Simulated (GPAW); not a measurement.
# Si K ELNES/XANES of CaSi2 (P-3m1) from DFT, part 2 of 3

Aim: the dependence of the Si K near-edge features of CaSi2 (P-3m1) on volume.

GPAW 26.7.0; X-ray absorption from dipole matrix elements to empty bands, plane-wave PAW LDA.

So far. Step 2 (The field without a hole): The mesh shows no gap, so the system is treated as a metal and the core electron is put at the Fermi level (neutral cell).

**4. Spectrum with XCH, Si atom 2**

The holes are 6.5 Å apart. In GPAW the data set carries the hole's charge, so charge=0 means a charged cell and charge=-1 a neutral one. The excited electron is kept in the cell, where it fills the lowest empty states and screens the hole. After the field has converged, empty bands are computed with the density fixed and the dipole matrix elements are summed.

The absorber has 3 Si at 2.45 Å and 3 Ca at 3.04 Å (distorted octahedral, site symmetry 3m).

Input file xas.py:

```python
import numpy as np
from ase import Atoms
from ase.parallel import parprint, paropen
from gpaw import GPAW, PW, FermiDirac, Mixer, MixerDif, setup_paths
from gpaw.test import gen
setup_paths.insert(0, '.')
gen('Si', name='fch1s', xcname='LDA', corehole=(1, 0, 1), write_xml=True)
from gpaw.mpi import world
world.barrier()

atoms = Atoms('Ca3Si6',
    cell=[[3.85, 0, 5.2],
     [-1.925, 3.3341978, 5.2],
     [-1.925, -3.3341978, 5.2]],
    scaled_positions=[[0, 0, 0],
     [0.33333333, 0.33333333, 0.33333333],
     [0.66666667, 0.66666667, 0.66666667],
     [0.53333333, 0.2, 0.86666667],
     [0.86666667, 0.53333333, 0.2],
     [0.2, 0.86666667, 0.53333333],
     [0.13333333, 0.46666667, 0.8],
     [0.46666667, 0.8, 0.13333333],
     [0.8, 0.13333333, 0.46666667]],
    pbc=True)
atoms.calc = calc = GPAW(legacy_gpaw=True, mode=PW(430), xc='LDA', setups={3: 'fch1s'},
    kpts={'size': (4, 4, 4), 'gamma': True}, occupations=FermiDirac(0.1),
    charge=-1, mixer=Mixer(0.1, 5, 50), maxiter=150,
    convergence={'density': 0.0001}, txt='scf.txt')
energy = atoms.get_potential_energy() + calc.get_reference_energy()
ef = calc.get_fermi_level()
out = dict(energy=energy, fermi=ef, forces=atoms.get_forces().tolist())
parprint(f'all-electron energy {energy:.4f} eV, Fermi level {ef:.4f} eV')
ev = np.array([[calc.get_eigenvalues(k, s) for k in range(len(calc.get_ibz_k_points()))] for s in range(calc.get_number_of_spins())])
out['homo'], out['lumo'], out['counts'] = ev[ev < ef].max(), ev[ev > ef].min(), sorted(set((ev < ef).sum((0, 2)).tolist()))
out['filled'] = (ev[:, 0] < ef).sum(1).tolist()

from ase.units import Ha
from gpaw.xas import dipole_matrix_elements
nb = int(calc.get_number_of_electrons() / 2) + 122
top, nb = nb, nb + 8 + nb // 12
nscf = calc.fixed_density(kpts={'size': (4, 4, 4), 'gamma': True}, nbands=nb,
    convergence={'bands': top, 'eigenstates': 1e-5}, maxiter=60, txt='nscf.txt')
cell = atoms.cell.array
ops = [cell.T @ U.T @ np.linalg.inv(cell.T) for U in nscf.wfs.kd.symmetry.op_scc]
E = np.arange(-6, 34, 0.1)
fwhm = np.interp(E, [4, 25], [0.9, 3.5])
Y, X, zero, highest = 0, 0, 1e9, 1e9
for spin in range(nscf.get_number_of_spins()):
    wfs = nscf.wfs
    A = dipole_matrix_elements(wfs.setups[3])
    eps = np.zeros((wfs.kd.nibzkpts, nb))
    d = np.zeros((3, A.shape[1], wfs.kd.nibzkpts, nb), complex)
    for kpt in wfs.kpt_u:
        if kpt.s == spin and 3 in kpt.P_ani:
            eps[kpt.k] = kpt.eps_n * Ha
            d[:, :, kpt.k] = (kpt.weight * wfs.nspins / 2) ** 0.5 * np.inner(A, kpt.P_ani[3])
    world.sum(eps)
    world.sum(d)
    T = np.einsum('amkn,bmkn->abkn', d, d.conj()).real
    T = sum(np.einsum('ai,ijkn,bj->abkn', R, T, R) for R in ops) / len(ops)
    empty = eps > ef
    zero, highest = min(zero, eps[empty].min()), min(highest, eps[:, top - 1].min())
    lines = [(eps, T, empty)] if spin == 0 else lines + [(eps, T, empty)]
for eps, T, empty in lines:
    f = np.einsum('aakn->akn', T).reshape(3, -1)
    x = eps.ravel() - zero
    w = np.interp(x, E, fwhm) / 2.35482
    g = np.exp(-0.5 * ((E[:, None] - x) / w) ** 2) / (w * (2 * np.pi) ** 0.5)
    Y = Y + (f * empty.ravel()) @ g.T
    X = X + (f * ~empty.ravel()) @ g.T
out.update(E=E.round(2).tolist(), xas=Y.tolist(), xes=X.tolist(), zero=zero, valid=highest - zero, nk=len(eps), nb=nb)
for i in range(0, len(E), 10):
    parprint(f'{E[i]:7.2f}', *(f'{v:10.3e}' for v in Y[:, i]))
import json
with paropen('out.json', 'w') as f:
    json.dump(out, f)
```

On the command line:

```bash
$ OMP_NUM_THREADS=1 mpirun -n 2 gpaw python xas.py
```

Numbers of over 12 decimals in the logs are rounded to 6 here.

What it wrote:

```text
Input parameters:
  charge: -1
  convergence: {density: 0.0001}
  kpts: {gamma: True,
         size: (4, 4, 4)}
  maxiter: 150
  mixer: {backend: pulay,
          beta: 0.1,
          method: separate,
          nmaxold: 5,
          weight: 50}
  mode: {ecut: 430.0,
         name: pw}
  occupations: {fixmagmom: False,
                name: fermi-dirac,
                width: 0.1}
  setups: {3: fch1s}

Initialize ...

[... PAW data sets ...]

Reference energy: -100697.926185  # eV

Spin-paired calculation

[... convergence settings ...]
Symmetries present (total): 1
  [... symmetry matrices ...]

64 k-points: 4 x 4 x 4 Monkhorst-Pack grid + [1/8,1/8,1/8]
36 k-points in the irreducible part of the Brillouin zone
       k-points in crystal coordinates                weights
   0:     0.00000000    0.00000000    0.00000000          1/64
   1:     0.00000000    0.00000000    0.25000000          2/64
   2:     0.00000000    0.00000000    0.50000000          1/64
   3:     0.00000000    0.25000000   -0.25000000          2/64
   4:     0.00000000    0.25000000    0.00000000          2/64
   5:     0.00000000    0.25000000    0.25000000          2/64
   6:     0.00000000    0.25000000    0.50000000          2/64
   7:     0.00000000    0.50000000    0.00000000          1/64
   8:     0.00000000    0.50000000    0.25000000          2/64
   9:     0.00000000    0.50000000    0.50000000          1/64
          ...
  35:     0.50000000    0.50000000    0.50000000          1/64

Wave functions: Plane wave expansion
  Cutoff energy: 430.000 eV
  Number of coefficients (min, max): 4037, 4080
  Pulay-stress correction: 0.000000 eV/Ang^3 (de/decut=0.000000)
  Using FFTW library
  Wavefunction extrapolation:
    Improved wavefunction reuse through dual PAW basis

Occupation numbers: Fermi-Dirac:
  width: 0.1000  # eV

Eigensolver
   Davidson(niter=2)

Densities:
  Coarse grid: 32*32*32 grid
  Fine grid: 64*64*64 grid
  Total Charge: 0.000000

Density mixing:
  Method: separate
  Backend: pulay
  Linear mixing parameter: 0.1
  old densities: 5
  Width of damping distribution: 1.1
  Damping of long wavelength oscillations: 50

[... Hamiltonian set-up ...]
Number of atoms: 9
Number of atomic orbitals: 39
Number of bands in calculation: 37
Number of valence electrons: 55
Bands to converge: occupied

... initialized

Initializing position-dependent things.

Density initialized from atomic densities
Creating initial wave functions:
  37 bands from LCAO basis set

             Ca

         Si       Si
              Si
            Si
        Si       Si

             Ca

             Ca

Atomic positions and initial magnetic moments

Positions:
   0 Ca     0.000000    0.000000    0.000000    ( 0.0000,  0.0000,  0.0000)
   1 Ca    -0.000000   -0.000000    5.200000    ( 0.0000,  0.0000,  0.0000)
   2 Ca    -0.000000   -0.000000   10.400000    ( 0.0000,  0.0000,  0.0000)
   3 Si    -0.000000   -2.222799    8.320000    ( 0.0000,  0.0000,  0.0000)
   4 Si     1.925000    1.111399    8.320000    ( 0.0000,  0.0000,  0.0000)
   5 Si    -1.925000    1.111399    8.320000    ( 0.0000,  0.0000,  0.0000)
   6 Si    -1.925000   -1.111399    7.280000    ( 0.0000,  0.0000,  0.0000)
   7 Si     0.000000    2.222799    7.280000    ( 0.0000,  0.0000,  0.0000)
   8 Si     1.925000   -1.111399    7.280000    ( 0.0000,  0.0000,  0.0000)

Unit cell:
           periodic     x           y           z      points  spacing
  1. axis:    yes    3.850000    0.000000    5.200000    32     0.1692
  2. axis:    yes   -1.925000    3.334198    5.200000    32     0.1692
  3. axis:    yes   -1.925000   -3.334198    5.200000    32     0.1692

  Lengths:   6.470124   6.470124   6.470124
  Angles:   62.037976  62.037976  62.037976

Effective grid spacing dv^(1/3) = 0.1828

iter:   1   -58.775938
iter:   2   -57.284226   -0.77  -0.97
iter:   3   -56.006857   -0.96  -1.08
iter:   4   -56.044433   -1.55  -1.29
iter:   5   -56.100099   -1.90  -1.44
iter:   6   -56.105384   -2.19  -1.97
iter:   7   -56.067376   -2.76  -2.12
iter:   8   -56.068012   -3.42  -2.44
iter:   9   -56.065420c  -3.64  -2.49
iter:  10   -56.065186c  -4.18  -2.87
iter:  11   -56.065330c  -4.60  -3.17
iter:  12   -56.065127c  -4.99  -3.26
iter:  13   -56.065139c  -5.45  -3.56
iter:  14   -56.065155c  -5.89  -3.62
iter:  15   -56.065147c  -6.20  -3.71
iter:  16   -56.065166c  -6.38  -3.81
iter:  17   -56.065158c  -6.83  -3.99
iter:  18   -56.065152c  -7.04  -4.17c
iter:  19   -56.065154c  -7.23  -4.47c
iter:  20   -56.065150c  -7.68c -4.91c

Converged after 20 iterations.

Dipole moment: (-0.054696, -0.050508, 0.361356) |e|*Ang

Energy contributions relative to reference atoms: (reference = -100697.926185)

Kinetic:        +39.769052
Potential:      -31.030159
External:        +0.000000
XC:             -62.871995
Entropy (-ST):   -0.107716
Local:           -1.878190
SIC:             +0.000000
--------------------------
Free energy:    -56.119008
Extrapolated:   -56.065150

Showing only first 2 kpts
 Kpt  Band  Eigenvalues  Occupancy
  0    25      4.55470    2.00000
  0    26      4.55470    2.00000
  0    27      6.45661    0.35697
  0    28      6.45661    0.35697

  1    25      4.00360    2.00000
  1    26      4.25358    2.00000
  1    27      6.75461    0.02183
[...]
Fermi level: 6.30395

No gap
No difference between direct/indirect transitions

Forces in eV/Ang:
  0 Ca   -0.03122   -0.02948   -0.18218
  1 Ca   -0.00992    0.04178   -0.18218
  2 Ca    0.04114   -0.01229   -0.18218
  3 Si    0.00000    0.00000   -0.72054
  4 Si   -0.00000   -0.00000   -0.68221
  5 Si    0.00000   -0.00000   -0.71395
  6 Si    0.14594   -0.07375    0.88786
  7 Si   -0.00910    0.16326    0.88786
  8 Si   -0.13684   -0.08951    0.88786
Scalar-relativistic atomic LDA calculation for Si (Silicon, Z=14)
Core hole in 1s state (1s occupation: 1.0)
450 radial gridpoints.
|------------------------------------------------|
|------------------------------------------------|
[... the atom generator's iteration count ...]

Energy contributions:
-------------------------
Kinetic:     +220.780583
XC:           -16.024777
Potential:   -425.439960
-------------------------
Total:       -220.684154

state      eigenvalue         ekin         rmax
-----------------------------------------------
1s^1.0 :   -70.908741    95.421565        0.072
2s^2.0 :    -6.456485    14.802915        0.434
2p^6.0 :    -4.992185    14.606350        0.356
3s^2.0 :    -0.832237     2.282916        1.576
3p^2.0 :    -0.531202     1.774628        1.742
-----------------------------------------------
(units: Bohr and Hartree)

Generating PAW setup
Kinetic energy of the core from tauc = 213.098295270902
Cutoffs:
rc(s)=2.000
rc(p)=2.000
rc(d)=2.000
rc(vbar)=1.800
rc(comp)=2.000
rc(nct)=2.000

Kinetic energy of the core states: 212.665494
Charge: 1.0
Core electrons: 9.0
Valence electrons: 4.0
Pseudo-core charge: 0.076274
Shape function alpha=2.500
Pseudo-electron charge 4.459138
state    eigenvalue         norm
--------------------------------
3s(2) :    -0.832237     1.189334
*s    :     0.167763
3p(2) :    -0.531202     1.002098
*p    :     0.468798
*d    :     0.000000
--------------------------------

Diagonalizing with gridspacing h=0.050

state   all-electron     PAW
-------------------------------
3s:      -0.832237    -0.832487
3p:      -0.531202    -0.531501
*d:                   -0.147046
*f:                   -0.019078
-------------------------------
all-electron energy -100753.9913 eV, Fermi level 6.3039 eV
[...]
31.00  3.725e-06  3.726e-06  4.224e-06
  32.00  3.315e-06  3.321e-06  3.955e-06
  33.00  3.033e-06  3.050e-06  3.581e-06
```

It took 5.3 min on 2 MPI ranks of Arm Neoverse V1, shared host; peak memory 0.58 GiB.

The Si K spectrum, Si atom 2, excited-electron core hole (neutral cell) (energy from the lowest empty level; intensity scaled to a mean of 1 over the first 20 eV; polarised curves are means over the symmetry-equivalent atoms):

| E (eV) | isotropic | ε ⊥ c | ε ∥ c |
| --- | --- | --- | --- |
| -2.0 | 0.00 | 0.00 | 0.00 |
| -1.5 | 0.00 | 0.00 | 0.00 |
| -1.0 | 0.00 | 0.00 | 0.00 |
| -0.5 | 0.10 | 0.09 | 0.10 |
| 0.0 | 0.67 | 0.68 | 0.65 |
| 0.5 | 1.54 | 1.64 | 1.34 |
| 1.0 | 1.77 | 1.92 | 1.47 |
| 1.5 | 1.49 | 1.61 | 1.25 |
| 2.0 | 1.04 | 1.17 | 0.78 |
| 2.5 | 0.84 | 0.96 | 0.62 |
| 3.0 | 0.94 | 1.02 | 0.80 |
| 3.5 | 1.17 | 1.14 | 1.24 |
| 4.0 | 1.35 | 1.26 | 1.54 |
| 4.5 | 1.30 | 1.19 | 1.53 |
| 5.0 | 1.27 | 1.09 | 1.61 |
| 5.5 | 1.18 | 1.03 | 1.48 |
| 6.0 | 1.10 | 1.07 | 1.16 |
| 6.5 | 1.10 | 1.14 | 1.01 |
| 7.0 | 1.09 | 1.15 | 0.97 |
| 7.5 | 1.06 | 1.11 | 0.98 |
| 8.0 | 1.08 | 1.11 | 1.04 |
| 8.5 | 1.09 | 1.15 | 0.96 |
| 9.0 | 1.02 | 1.15 | 0.78 |
| 9.5 | 1.00 | 1.14 | 0.72 |
| 10.0 | 1.05 | 1.15 | 0.84 |
| 10.5 | 1.06 | 1.11 | 0.97 |
| 11.0 | 1.00 | 1.02 | 0.98 |
| 11.5 | 0.91 | 0.93 | 0.89 |
| 12.0 | 0.85 | 0.87 | 0.80 |
| 12.5 | 0.81 | 0.83 | 0.77 |
| 13.0 | 0.79 | 0.80 | 0.78 |
| 13.5 | 0.78 | 0.78 | 0.79 |
| 14.0 | 0.78 | 0.77 | 0.81 |
| 14.5 | 0.79 | 0.78 | 0.82 |
| 15.0 | 0.79 | 0.78 | 0.82 |
| 15.5 | 0.78 | 0.77 | 0.79 |
| 16.0 | 0.76 | 0.77 | 0.74 |
| 16.5 | 0.74 | 0.77 | 0.69 |
| 17.0 | 0.74 | 0.77 | 0.67 |
| 17.5 | 0.76 | 0.79 | 0.69 |
| 18.0 | 0.79 | 0.82 | 0.72 |
| 18.5 | 0.82 | 0.85 | 0.74 |
| 19.0 | 0.83 | 0.87 | 0.76 |
| 19.5 | 0.84 | 0.87 | 0.76 |
| 20.0 | 0.83 | 0.86 | 0.77 |
| 20.5 | 0.82 | 0.83 | 0.80 |
| 21.0 | 0.81 | 0.81 | 0.83 |
| 21.5 | 0.81 | 0.78 | 0.87 |
| 22.0 | 0.79 | 0.74 | 0.89 |
| 22.5 | 0.77 | 0.70 | 0.90 |
| 23.0 | 0.73 | 0.66 | 0.89 |
| 23.5 | 0.69 | 0.62 | 0.85 |
| 24.0 | 0.66 | 0.59 | 0.81 |
| 24.5 | 0.63 | 0.57 | 0.76 |
| 25.0 | 0.62 | 0.57 | 0.72 |
| 25.5 | 0.62 | 0.58 | 0.70 |
| 26.0 | 0.64 | 0.61 | 0.69 |
| 26.5 | 0.66 | 0.64 | 0.69 |
| 27.0 | 0.69 | 0.68 | 0.70 |
| 27.5 | 0.72 | 0.72 | 0.71 |
| 28.0 | 0.75 | 0.76 | 0.72 |

Main maxima below 24 eV (height): 0.9 eV (1.78), 4.1 eV (1.36), 8.3 eV (1.09), 10.3 eV (1.07) and 19.3 eV (0.84). A K edge sees empty p states on the absorber.

The total-energy difference is 1843.49 eV. One term is added: -14.86 eV, since the hole is spin-paired here and a spin-polarised one costs that much less in the free atom (computed apart). The photon energy is then 1828.63 eV. The tabulated edge of the element is 1839 eV. The functional leaves an error in such absolute values: in the free atom LDA prices this hole 7.8 eV below PBE (computed apart), and PBE is itself good to a few eV.

**5. Supercell without a hole, the energy reference**

The cell changes for the next run, so it gets a reference energy of its own.

The cell differs from the one that the last finished run ended in (a 6.470 → 6.270 Å, b 6.470 → 6.270 Å, c 6.470 → 6.270 Å).

Input file scf.py:

```python
import numpy as np
from ase import Atoms
from ase.parallel import parprint, paropen
from gpaw import GPAW, PW, FermiDirac, Mixer, MixerDif, setup_paths
from gpaw.test import gen
setup_paths.insert(0, '.')
gen('Si', name='nch1s', xcname='LDA', corehole=(1, 0, 0), write_xml=True)
from gpaw.mpi import world
world.barrier()

atoms = Atoms('Ca3Si6',
    cell=[[3.73085062, 0, 5.03907096],
     [-1.86542531, 3.23101141, 5.03907096],
     [-1.86542531, -3.23101141, 5.03907096]],
    scaled_positions=[[0, 0, 0],
     [0.33333333, 0.33333333, 0.33333333],
     [0.66666667, 0.66666667, 0.66666667],
     [0.53333333, 0.2, 0.86666667],
     [0.86666667, 0.53333333, 0.2],
     [0.2, 0.86666667, 0.53333333],
     [0.13333333, 0.46666667, 0.8],
     [0.46666667, 0.8, 0.13333333],
     [0.8, 0.13333333, 0.46666667]],
    pbc=True)
atoms.calc = calc = GPAW(legacy_gpaw=True, mode=PW(430), xc='LDA', setups={3: 'nch1s'},
    kpts={'size': (4, 4, 4), 'gamma': True}, occupations=FermiDirac(0.1),
    charge=0, mixer=Mixer(0.1, 5, 50), maxiter=150,
    convergence={'density': 0.0001}, txt='scf.txt')
energy = atoms.get_potential_energy() + calc.get_reference_energy()
ef = calc.get_fermi_level()
out = dict(energy=energy, fermi=ef, forces=atoms.get_forces().tolist())
parprint(f'all-electron energy {energy:.4f} eV, Fermi level {ef:.4f} eV')
ev = np.array([[calc.get_eigenvalues(k, s) for k in range(len(calc.get_ibz_k_points()))] for s in range(calc.get_number_of_spins())])
out['homo'], out['lumo'], out['counts'] = ev[ev < ef].max(), ev[ev > ef].min(), sorted(set((ev < ef).sum((0, 2)).tolist()))
out['filled'] = (ev[:, 0] < ef).sum(1).tolist()
import json
with paropen('out.json', 'w') as f:
    json.dump(out, f)
```

On the command line:

```bash
$ OMP_NUM_THREADS=1 mpirun -n 2 gpaw python scf.py
```

What it wrote:

```text
Input parameters:
  convergence: {density: 0.0001}
  kpts: {gamma: True,
         size: (4, 4, 4)}
  maxiter: 150
  mixer: {backend: pulay,
          beta: 0.1,
          method: separate,
          nmaxold: 5,
          weight: 50}
  mode: {ecut: 430.0,
         name: pw}
  occupations: {fixmagmom: False,
                name: fermi-dirac,
                width: 0.1}
  setups: {3: nch1s}

Initialize ...

[...]
3s(2) :    -0.399754     1.114161
*s    :     0.600246
3p(2) :    -0.152955     1.005401
*p    :     0.847045
*d    :     0.000000
--------------------------------

Diagonalizing with gridspacing h=0.050

state   all-electron     PAW
-------------------------------
3s:      -0.399754    -0.399911
3p:      -0.152955    -0.153089
*d:                    0.032715
*f:                    0.069217
-------------------------------
all-electron energy -102597.6718 eV, Fermi level 6.7798 eV
[key lines of the parts left out:]
Converged after 15 iterations.
Dipole moment: (0.000000, 0.000000, 0.000000) |e|*Ang
Free energy:    -46.172140
Fermi level: 6.77983
```

Elapsed: 61 s, on 2 MPI ranks; peak memory 0.27 GiB.

Reference energy: -102597.672 eV with the cores included.

**6. Spectrum with XCH, Si atom 2**

Shorter bonds are expected to push antibonding states and scattering resonances up, and longer ones down; the cell is scaled to test that.

Changed against the first core-hole run: volume scale from 1 to 0.91.

Edit xas.py of step 4 so:

```diff
@@ -11,5 +11,5 @@
 atoms = Atoms('Ca3Si6',
-    cell=[[3.85, 0, 5.2],
-     [-1.925, 3.3341978, 5.2],
-     [-1.925, -3.3341978, 5.2]],
+    cell=[[3.73085062, 0, 5.03907096],
+     [-1.86542531, 3.23101141, 5.03907096],
+     [-1.86542531, -3.23101141, 5.03907096]],
     scaled_positions=[[0, 0, 0],
@@ -38,3 +38,3 @@
 from gpaw.xas import dipole_matrix_elements
-nb = int(calc.get_number_of_electrons() / 2) + 122
+nb = int(calc.get_number_of_electrons() / 2) + 111
 top, nb = nb, nb + 8 + nb // 12
```

On the command line:

```bash
$ OMP_NUM_THREADS=1 mpirun -n 2 gpaw python xas.py
```

What it wrote:

```text
Input parameters:
  charge: -1
  convergence: {density: 0.0001}
  kpts: {gamma: True,
         size: (4, 4, 4)}
  maxiter: 150
  mixer: {backend: pulay,
          beta: 0.1,
          method: separate,
          nmaxold: 5,
          weight: 50}
  mode: {ecut: 430.0,
         name: pw}
  occupations: {fixmagmom: False,
                name: fermi-dirac,
                width: 0.1}
  setups: {3: fch1s}

Initialize ...

[...]
*p    :     0.468798
*d    :     0.000000
--------------------------------

Diagonalizing with gridspacing h=0.050

state   all-electron     PAW
-------------------------------
3s:      -0.832237    -0.832487
3p:      -0.531202    -0.531501
*d:                   -0.147046
*f:                   -0.019078
-------------------------------
all-electron energy -100754.2733 eV, Fermi level 7.1684 eV
[...]
32.00  4.053e-06  4.063e-06  4.176e-06
  33.00  3.315e-06  3.333e-06  3.891e-06
[key lines of the parts left out:]
Converged after 18 iterations.
Dipole moment: (-0.058083, -0.105821, 0.373856) |e|*Ang
Free energy:    -56.400341
Fermi level: 7.16840
```

The job ended after 5.1 min (2 MPI ranks; peak memory 0.53 GiB; 10 min of CPU time).

| E (eV) | first run | this run |
| --- | --- | --- |
| -2.0 | 0.00 | 0.00 |
| -1.0 | 0.00 | 0.01 |
| 0.0 | 0.67 | 0.64 |
| 1.0 | 1.77 | 1.68 |
| 2.0 | 1.04 | 1.07 |
| 3.0 | 0.94 | 0.80 |
| 4.0 | 1.35 | 1.19 |
| 5.0 | 1.27 | 1.18 |
| 6.0 | 1.10 | 1.12 |
| 7.0 | 1.09 | 1.08 |
| 8.0 | 1.08 | 1.06 |
| 9.0 | 1.02 | 1.06 |
| 10.0 | 1.05 | 0.97 |
| 11.0 | 1.00 | 1.06 |
| 12.0 | 0.85 | 1.03 |
| 13.0 | 0.79 | 0.91 |
| 14.0 | 0.78 | 0.88 |
| 15.0 | 0.79 | 0.86 |
| 16.0 | 0.76 | 0.83 |
| 17.0 | 0.74 | 0.78 |
| 18.0 | 0.79 | 0.75 |
| 19.0 | 0.83 | 0.77 |
| 20.0 | 0.83 | 0.81 |
| 21.0 | 0.81 | 0.82 |
| 22.0 | 0.79 | 0.82 |
| 23.0 | 0.73 | 0.81 |
| 24.0 | 0.66 | 0.77 |
| 25.0 | 0.62 | 0.70 |
| 26.0 | 0.64 | 0.64 |
| 27.0 | 0.69 | 0.62 |

The scaled spectrum changes by 8 % r.m.s. The highest intensity below 16 eV goes from 0.9 eV (1.78) to 1.0 eV (1.68).

The photon energy of the zero moves by -0.09 eV.

(Part 2 of 3 ends here.)

[Banner, clock and machine lines of the logs are left out without a mark of their own.]

[Logs are printed without paths, hosts, clocks, repeated set-up lines and the standing remarks that a program may print on its own settings, such as how far it seeks lower states.]

[Hosts, paths, dates, database ids (printed as entryN), source tags and the programs' standing remarks are cut or masked in the printed files.]

[Lists of maxima count a maximum above −3 eV only where it reaches 4 % of the highest in the window and stands out from its surroundings by 2 % of it (1.5 % where it reaches 55 %); shoulders and weaker maxima are passed over, and of the rest the first, up to two pre-edge ones and the few strongest are named.]
